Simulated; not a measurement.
# Charge state 0 of As_O in ZnP2O6 (C2/c), part 2 of 2

Wanted: the geometry of As_O at charge 0 in ZnP2O6 (C2/c), and the states that it brings. We take a cell of 72 host atoms with 1 O taken out and 1 As put in.

Plane-wave PAW DFT, PBEsol; relaxation and single points of a defect supercell.

So far: The structure; Geometry, PBEsol.

## Step 2: Geometry, PBEsol (continued)

Level of this step: plane-wave PAW DFT, PBEsol; relaxation of all atoms of a defect supercell.

Relaxation path:

```
step  energy less that of the first step (eV)  largest force component (eV/Å)
   1                                   0.0000                         43.5523
   2                                  -9.7785                          8.4036
   3                                 -12.7826                          2.2514
   4                                 -13.7323                          1.0583
   5                                 -14.0709                          0.4217
   6                                 -14.1947                          0.3249
   7                                 -14.2620                          0.4135
   8                                 -14.3313                          0.3894
   9                                 -14.4046                          0.3416
  10                                 -14.4514                          0.5401
  11                                 -14.3583                          1.2578
  12                                 -14.5000                          0.3149
  13                                 -14.4973                          0.4641
  14                                 -14.5116                          0.0997
  15                                 -14.5132                          0.0484
  16                                 -14.5140                          0.0186
```

Relaxation steps 11, 13 were tried and not accepted.

The atoms that moved most (Å, from the sites as typed, ahead of the random displacement, the mean shift of all atoms taken out):

```
atom      dx      dy      dz  length
As33   0.387  -0.096   1.050   1.123
 O61  -0.077  -0.612  -0.180   0.643
 O30  -0.196  -0.240   0.129   0.335
 P17   0.003  -0.265   0.050   0.270
 P14  -0.095  -0.231  -0.016   0.250
 O38   0.192   0.094  -0.014   0.214
 O37  -0.167  -0.097  -0.046   0.198
 O45   0.076   0.156   0.071   0.188
```

The largest force component ends at 0.0186 eV/Å, within the tolerance of 0.02 eV/Å. The energy fell by 14.51 eV, counted from the randomly displaced start.

Neighbours of As33 at the end:

```
atom  distance (Å)
 P17         2.182
 Zn6         2.338
 O43         2.627
 O45         2.699
 O61         2.859
 O27         3.041
 O53         3.048
 P11         3.111
 O49         3.160
```

## Step 3: Levels and charges at this geometry

Defect states can disperse in a cell of this size, so the energy is taken again at a 2×2×2 shifted mesh, on the relaxed structure. This run also reports how far each state near the gap is spread, and the spin density at the nuclei.

The sampling is now a 2×2×2 shifted mesh.

q0_M1.point/input.yaml reads:

```yaml
crystal:
  checkpoint: "../q0_M1.relax.run"
  host: checkpoint
basis:
  ecutwfc: 420
  xc_grid: 2
hamiltonian:
  xc: pbesol
kpoints:
  mp_grid: { grid: [2, 2, 2], shift: [0.5, 0.5, 0.5] }
magnetization:
  spin_polarized: true
  initial_magnetization: 1
  spin_locking: { lock_magnetization: hard }
scf:
  occupations: { method: fermi_dirac, width: 0.01 }
  max_iter: 60
output:
  forces: true
  eigenvalues: true
  charged_corrections:
    epsilon: [2.92, 3.0, 2.95]
    static_epsilon: [[6.07, 0.0, -0.33], [0.0, 7.97, 0.0], [-0.33, 0.0, 7.91]]
    defect_position: [0.350776, 0.45668, 0.392923]
  eigenstates: { localisation: true }
  populations: true
  efg: {}
  band_densities: [{ bands: [v1, v1] }, { bands: [c1, c1] }]
  write_density: true
  write_potential: true
  volumetric_format: npy
checkpoint:
  read: "../q0_M1.relax.run"
  write: "../q0_M1.point.run"
  compress: false
  write_wavefunctions: false
  write_every: 100000
```

Launch:

```console
$ dft run input.yaml --threads 4 --pin off --max-ram 7536MiB --backend cpu --events-out ev --progress --plain --runs-dir out
```

Numbers of over 12 decimals in the logs are rounded to 6 here.

What it wrote:

```text
[...]
crystal.checkpoint: the structure is that of <dir>, a `relax` run, at its step 16: its result, under pbesol at a charge of 0 e; 72 atoms read, 0 with a starting moment; crystal.structure_sha256 for this input is
[...]
Crystal: 72 atoms, lattice volume = 823.122 Å³
Basis set: ecut = 420 eV, 16069 PW (Γ), exchange–correlation on 144×128×180 points (8 copies of the dense FFT grid, shifted against one another)
Bands: 309, of which v1, the nominal top of the filled ones, is band 237 counted from 1 (236 counted from 0)
Symmetry: 1 space group operations
[...]
k-points: 4 of 8 (time reversal used)
[...]
Stability of the state it starts from, as read at its close in the collinear treatment: not read negative (Ritz values of 1 − χ₀K, real part plus size of imaginary part, from 1.1 to 1.2, by its mixing steps under no symmetry); [...]
Starting moments: Σ|m| = 1 μB on 72 of 72 sites; this step starts from the density that it was given
[...]
iter 1 solved again at ethr=2.59e-7 eV; its pass at ethr=3.10e-3 eV (dr2=1.22e-3 eV) is discarded
[...]
SCF iter   6: F=-69284.214596 eV  HF=-69284.214596 eV  |F-HF|=4.77e-9  |Δ(HF+E_count)|=  7.28e-11  Δρ=7.39e-7 (↑7.36e-7 ↓7.39e-7)  dr2=1.73e-8  dr2_m=2.38e-10  M=1.000 μB ∫|m|=1.073 μB  ethr=2.11e-11  ⟨swp⟩=10.8  Hψ=15224  notcnv=0
SCF 1 converged in 6 iterations: F = -69284.214596 eV  dr2 = 1.73e-8
[...]
SCF converged after 6 iterations
[...]
Magnetization: 1.0000 μB (237.0000 up, 236.0000 down)
Absolute magnetization: 1.0722 μB (∫|ρ↑−ρ↓|, with the PAW one-centre terms)
[...]
Per-site moments (μB) at R_I (Å): [(0.000209436, 0.819655), (9.048677408541166e-5, 0.827496), (9.451845204692742e-5, 0.821625), [... 69 left out ...]
Free energy (F): -69284.214596 eV
[...]
Internal energy: -69284.214596 eV  (E = F + TS)
E sigma→0 (E₀):  -69284.214596 eV
Fermi energy:    7.311308 (↑ 8.350451, ↓ 7.226832) eV
[...]
--- Forces (eV/Å), atoms counted from 1 ---
  atom   1  Zn    -0.00550744    -0.00015101     0.00022372
  atom   2  Zn     0.00051760     0.00145457    -0.00523189
  [... 3 atoms left out ...]
  atom   6  Zn     0.00290591     0.00542784     0.00148582
  [... 10 atoms left out ...]
  atom  17  P      0.00459999     0.01598134    -0.02323031
  [... 8 atoms left out ...]
  atom  26  O      0.00212272     0.00564604    -0.00157104
  [... 6 atoms left out ...]
  atom  33  As    -0.00869314     0.00041051    -0.00018687
  [... 8 atoms left out ...]
  atom  42  O     -0.00566734     0.00097414     0.00111967
  [... 6 atoms left out ...]
  atom  49  O      0.00851867     0.00178891     0.00635264
  [... 8 atoms left out ...]
  atom  58  O      0.00104439     0.00015527     0.00628588
  [... 2 atoms left out ...]
  atom  61  O     -0.00663243    -0.01197793     0.01958832
  [... 6 atoms left out ...]
  atom  68  O      0.02793338    -0.01230970    -0.00359101
  atom  69  O     -0.00524203    -0.00786832    -0.00645099
  [... 3 atoms left out ...]
  max |Σ_I F_I| component: 3.51e-5 eV/Å
--- PAW observables at the nuclei: V_zz in 10²¹ V/m², potentials from the cell's mean, atoms counted from 1 ---
  [... 10 lines on atoms farther from the defect left out ...]
  atom   6  Zn V_zz =    -5.564683   η = 0.9246   by run symmetry: allowed
            electrostatic potential = -3942.315847 V   contact ρ = 166257.684485 e/Å³   contact ρ_s (e/Å³): all electrons -0.741281, valence -0.715658
  [... 20 lines on atoms farther from the defect left out ...]
  atom  17  P  V_zz =   -10.397580   η = 0.2455   by run symmetry: allowed
[...]
atom  26  O  V_zz =    +9.689362   η = 0.1606   by run symmetry: allowed
[...]
atom  33  As V_zz =   -35.635276   η = 0.0655   by run symmetry: allowed
[...]
atom  42  O  V_zz =    +9.006658   η = 0.5109   by run symmetry: allowed
[...]
atom  49  O  V_zz =   +13.466042   η = 0.3623   by run symmetry: allowed
[...]
atom  58  O  V_zz =   +14.139372   η = 0.2913   by run symmetry: allowed
[...]
atom  61  O  V_zz =   +12.673254   η = 0.5255   by run symmetry: allowed
[...]
atom  68  O  V_zz =    +9.219937   η = 0.3966   by run symmetry: allowed
[...]
atom  69  O  V_zz =    +8.831653   η = 0.5721   by run symmetry: allowed
[...]
--- Band table (eV; the first three rows and the last of 8) ---
[...]
[... further k-points left out ...]
--- Löwdin populations: 72 sites ---
  site symbol       q [e]    m [muB]
     0     Zn     10.4797     0.0002
     1     Zn     10.4826     0.0001
  [... 3 atoms left out ...]
     5     Zn     10.5916    -0.0034
  [... 10 atoms left out ...]
    16      P      3.3260     0.0383
  [... 8 atoms left out ...]
    25      O      6.8739     0.0005
  [... 6 atoms left out ...]
    32     As     15.3105     0.7911
  [... 8 atoms left out ...]
    41      O      6.8980    -0.0008
  [... 6 atoms left out ...]
    48      O      6.7087     0.0090
  [... 8 atoms left out ...]
    57      O      6.7227     0.0008
  [... 2 atoms left out ...]
    60      O      6.7156     0.0119
  [... 6 atoms left out ...]
    67      O      6.8839     0.0070
    68      O      6.8770     0.0148
  [... 3 atoms left out ...]
  spilling = 0.014975 (of n_electrons = 473.000000)
--- Band densities, each state counted as filled ---
  window                                       electrons  max residual (eV)  cut levels
  bands: [v1, v1]                    1.000000 + 1.000000             3.5e-4           0
  bands: [c1, c1]                    1.000000 + 1.000000             1.9e-4           0
```

Elapsed: 3.7 min, on 4 threads of Arm Neoverse V1, shared host; peak memory 5.1 GiB; 14 min of CPU time.

In the SCF lines HF is the Harris–Foulkes energy and dr2 the Hartree energy of the density residual, in eV; the loop may stop once dr2 is under the threshold and the program's other checks hold. Hψ counts applications of the Hamiltonian.

Under PBEsol at a 2×2×2 shifted mesh the largest force component on this structure is 0.03 eV/Å.

From eigenstates.tsv, first k-point; energies on the run's zero. The participation number counts the atoms that a state is spread over, of 72; bands count from 0.

```
spin  band  energy (eV)  occupation  participation  largest share on  share
down   230        4.454        1.00           36.7               O28   0.06
down   231        4.486        1.00           25.8               O35   0.10
down   232        4.529        1.00           31.8               O68   0.08
down   233        4.540        1.00           38.4               O47   0.05
down   234        5.092        1.00            9.2              As33   0.23
down   235        6.650        1.00            3.8              As33   0.47
down   236        7.819        0.00            2.9              As33   0.57
down   237        9.887        0.00           63.6               Zn2   0.04
down   238       10.834        0.00           12.9               P17   0.21
down   239       11.032        0.00           38.4               P17   0.08
down   240       11.153        0.00           46.3               Zn1   0.06
  up   231        4.482        1.00           26.7               O35   0.10
  up   232        4.520        1.00           32.7               O68   0.08
  up   233        4.533        1.00           38.3               O47   0.06
  up   234        4.957        1.00           10.4              As33   0.21
  up   235        6.460        1.00            3.7              As33   0.48
  up   236        6.819        1.00            2.9              As33   0.58
  up   237        9.874        0.00           63.8               Zn2   0.04
  up   238       10.768        0.00           11.0               P17   0.22
  up   239       10.937        0.00           27.8               P17   0.13
  up   240       11.135        0.00           47.1               Zn2   0.07
  up   241       11.213        0.00           53.0               Zn3   0.05
```

Under PBEsol at the first k-point of a 2×2×2 shifted mesh, the highest filled state is spin up, spread over 3 of 72 atoms, and the lowest empty one, 1.00 eV above it, is spin down, spread over 3 of 72 atoms.

Löwdin populations of the atoms near the centre, and their excess over far atoms of the same element, which can also hold differences between inequivalent host sites (the log counts sites from 0):

```
atom  distance from the centre (Å)  electrons  excess
As33                          1.11     15.310       -
 P17                          1.73      3.326   0.495
 Zn6                          2.09     10.592   0.110
 O49                          2.59      6.709  -0.134
 O69                          2.67      6.877   0.035
 O42                          2.95      6.898   0.056
 O26                          3.01      6.874   0.032
 O61                          3.01      6.716  -0.127
```

The largest moments in the atoms' spheres: As33 0.25, O43 0.04, O27 0.02, O53 0.01, O61 0.01, O69 0.01 μB.

Contact couplings A = (2/3) μ0 ge μB gN μN ρs / (2S h), for each element's most abundant magnetic isotope:

```
atom  isotope  distance from the centre (Å)  contact spin density (e/Å³)  A (MHz)
 P17      31P                          1.73                       -0.272    -73.0
 Zn6     67Zn                          2.09                       -0.741    -30.8
 P15      31P                          4.05                       0.0978     26.2
 O43      17O                          3.20                        0.277    -24.8
As33     75As                          1.11                       -0.216    -24.6
 O49      17O                          2.59                        0.265    -23.8
 O53      17O                          3.45                        0.244    -22.0
 O27      17O                          3.11                        0.215    -19.3
 O61      17O                          3.01                        0.135    -12.1
 P11      31P                          3.30                      -0.0442    -11.9
```

Spin density in the ac plane at fractional y = 0.457, through the centre, with atoms of Zn and P and O within 0.45 Å of it.

Values in units of 1e-2 e/Å³, 13 rows by 16 columns, each cell a mean:
```
 0.0  0.0  0.0  0.0  0.0  0.0  0.0  0.0  0.0  0.0  0.0  0.0  0.0  0.1  0.0  0.0
 0.0  0.0  0.0  0.0  0.0  0.0  0.0  0.0  0.0  0.0  0.0  0.0  0.0  0.1  0.1  0.0
 0.0  0.0  0.0  0.0  0.0  0.0  0.0  0.0  0.0  0.0  0.0  0.0  0.0  0.0  0.0  0.0
 0.0  0.0  0.0  0.0  0.0  0.0  0.0  0.0  0.0  0.0  0.0  0.0  0.0  0.0  0.0  0.0
 0.0  0.0  0.0  0.0  0.1  0.0  0.0  0.0  0.0  0.0  0.0  0.0  0.0  0.0  0.0  0.0
 0.0  0.0  0.0  0.0  0.6  0.6 -0.1  0.0  0.0  0.0  0.0  0.0  0.0  0.0  0.0  0.0
 0.0  0.1  0.1  0.4  0.0 -0.3 -0.1  0.1  0.0  0.0  0.0  0.0  0.0  0.0  0.0  0.0
 0.0  1.4  0.5  0.4  0.1  0.7  5.1  4.3  1.0  0.0  0.0  0.0  0.0  0.1  0.1  0.0
 0.0  0.0  0.1  0.0 -0.5  1.1  6.6  8.1  3.5  0.5  0.0  0.0  0.0  0.0  0.0  0.0
 0.0  0.0  0.0  0.0  0.0  0.4  1.3  1.7  1.1  0.3 -0.1  0.0  0.0  0.0  0.0  0.0
 0.0  0.0  0.0  0.0  0.0  0.0  0.0  0.0  0.0  0.4  0.1  0.0  0.0  0.0  0.0  0.0
 0.0  0.0  0.0  0.0  0.0  0.0  0.0  0.0  0.0  0.0  0.1  0.2  0.1  0.0  0.0  0.0
 0.0  0.0  0.0  0.0  0.0  0.0  0.0  0.0  0.0  0.0  0.0  0.1  0.0  0.0  0.0  0.0
```
Columns run along a (10.2 Å), rows up along c (13.2 Å). Atoms in or near the plane, at fractional coordinates: Zn at (0.32, 0.06), Zn at (0.30, 0.58), P at (0.73, 0.19), P at (0.72, 0.70), P at (0.27, 0.29), P at (0.28, 0.81), O at (0.85, 0.40), O at (0.86, 0.91), O at (0.35, 0.90), O at (0.09, 0.42), O at (0.10, 0.91).

Electrostatic potential energy in the ac plane at fractional y = 0.457, through the centre, with atoms of Zn and P and O within 0.45 Å of it. With pseudopotentials it is smooth inside the atoms' cores, unlike the true potential.

Ten even steps from '0' (-44 eV) to '9' (12 eV), each cell a mean:
```
98899999987789999865589889999
84226899744799999998888423688
86201555510169999999999620268
88865510012369999999999986688
99999840003799999877789999999
99999986324799999851137899999
99999999877899999862003789999
99878999999999999656434788999
99988887789999999855888887799
99999963235899999999999999999
99999984212589999878999999999
99999998644589998755789999999
98899999988899999875689999999
73137999998899999998888424788
85102667888889999999999510378
88765400268889999999999975588
99998610027999999887889999999
99999874236899999863247999999
99999998767999999862003799999
99989999988999999656423689999
99856898889999999756888888899
99988885346899999999999999999
99999985212489999888999999999
99999998532379998755789999999
```
Columns run along a (10.2 Å; values clipped at the 3rd and 97th percentile), rows up along c (13.2 Å). Atoms in or near the plane, at fractional coordinates: Zn at (0.32, 0.06), Zn at (0.30, 0.58), P at (0.73, 0.19), P at (0.72, 0.70), P at (0.27, 0.29), P at (0.28, 0.81), O at (0.85, 0.40), O at (0.86, 0.91), O at (0.35, 0.90), O at (0.09, 0.42), O at (0.10, 0.91).

Valence density in the ac plane at fractional y = 0.457, through the centre, with atoms of Zn and P and O within 0.45 Å of it. It is the smooth field of the valence electrons, not physical close to the nuclei.

Ten steps, logarithmic in the rise over the least value, from '_' (0 e/Å³) to '@' (19 e/Å³), each cell a mean:
```
..::--::..____..::----::..__....::::::--::::::----::..__..
--++****==::..::==++++==::______............--++****==::..
::==**##**==----==**####==..________________::==**##**==::
..::--==++==--::--==++**==::________....______..--++++--::
______....::::::..::----::..______..::::::..______........
____________..::------::..________..::::--::::..__________
....::::..____..--==--::..____..::::----::::::::::..______
..::--==--......::::--::..____..::==++==--::::------::..__
__..::----::::::::::....________..--++==--::....::====::..
______....::::++##**--..__________..::::::..______..::::..
____________..==%%@@##--..______..........________________
______________..--++++--..__....::::----::..______________
::----::______....::::::..__....::::::--::::::::::....__..
--**##**--........::::::....____..........::--++**++--::::
::++####++--::::::::::::....______________..::++####**--::
..::--======--::----::......__________..______::==++++--::
______....::::::::--::....________....::::..______........
__________..::--==--::..__________..::----::..____________
____..______..::====--::______..::::----::::::::..________
..::----::..__..::----::..____..--==++==--::::::::::..____
__::--++==--............________::==++==--::..::------::..
____..------::--++++--..__________..::--::..____..::::::..
________......--##@@%%==..______..........________________
______________..==####++::......::::----::..______________
```
Columns run along a (10.2 Å), rows up along c (13.2 Å). Atoms in or near the plane, at fractional coordinates: Zn at (0.32, 0.06), Zn at (0.30, 0.58), P at (0.73, 0.19), P at (0.72, 0.70), P at (0.27, 0.29), P at (0.28, 0.81), O at (0.85, 0.40), O at (0.86, 0.91), O at (0.35, 0.90), O at (0.09, 0.42), O at (0.10, 0.91).

## Step 4: Summary of results

- charge: 0
- total moment: 1.00 μB, locked in the input
- energy gained in the first finished relaxation of this state as set up: 14.51 eV, from the randomly displaced start
- largest displacement from the ideal sites: 1.12 Å
- neighbours of As33: P 2.18, Zn 2.34, O 2.63, O 2.70, O 2.86, O 3.04, O 3.05 Å
- move of As33 off its site: 1.12 Å
- highest filled state at the first k-point: spin up, spread over 3 of 72 atoms
- lowest empty state at the first k-point: 1.00 eV above it, spin down, spread over 3 of 72 atoms
- largest contact hyperfine coupling: -73 MHz (31P, P17)

At charge 0 the cell relaxes by 14.51 eV from its start (a figure that depends in part on that start) in its first finished relaxation; after the last one (PBEsol) atoms stand up to 1.12 Å from the ideal sites; at the first k-point the highest filled state is spread over 3 of 72 atoms and the lowest empty one lies 1.00 eV above it. The energy fell by 14.514 eV from the randomly displaced start; against the sites as typed, As33 ends farthest off, by 1.12 Å, once the mean shift is taken out. As33 ends 1.11 Å from where it was put, so the defect's name tells the start alone. Limits: PBEsol makes the gap too small and tends to spread out bound carriers.

[Logs are printed without paths, hosts, clocks, repeated set-up lines and the standing remarks that a program may print on its own settings, such as how far it seeks lower states.]

[Hosts, paths, dates, database ids (printed as entryN), source tags and the programs' standing remarks are cut or masked in the printed files.]

[A defect's name tells the site on which it was built; relaxed atoms can leave that site.]

[For some hosts the program warned that the k-mesh of the response run may be too coarse for force constants and the static dielectric constant; such warnings are not shown here.]
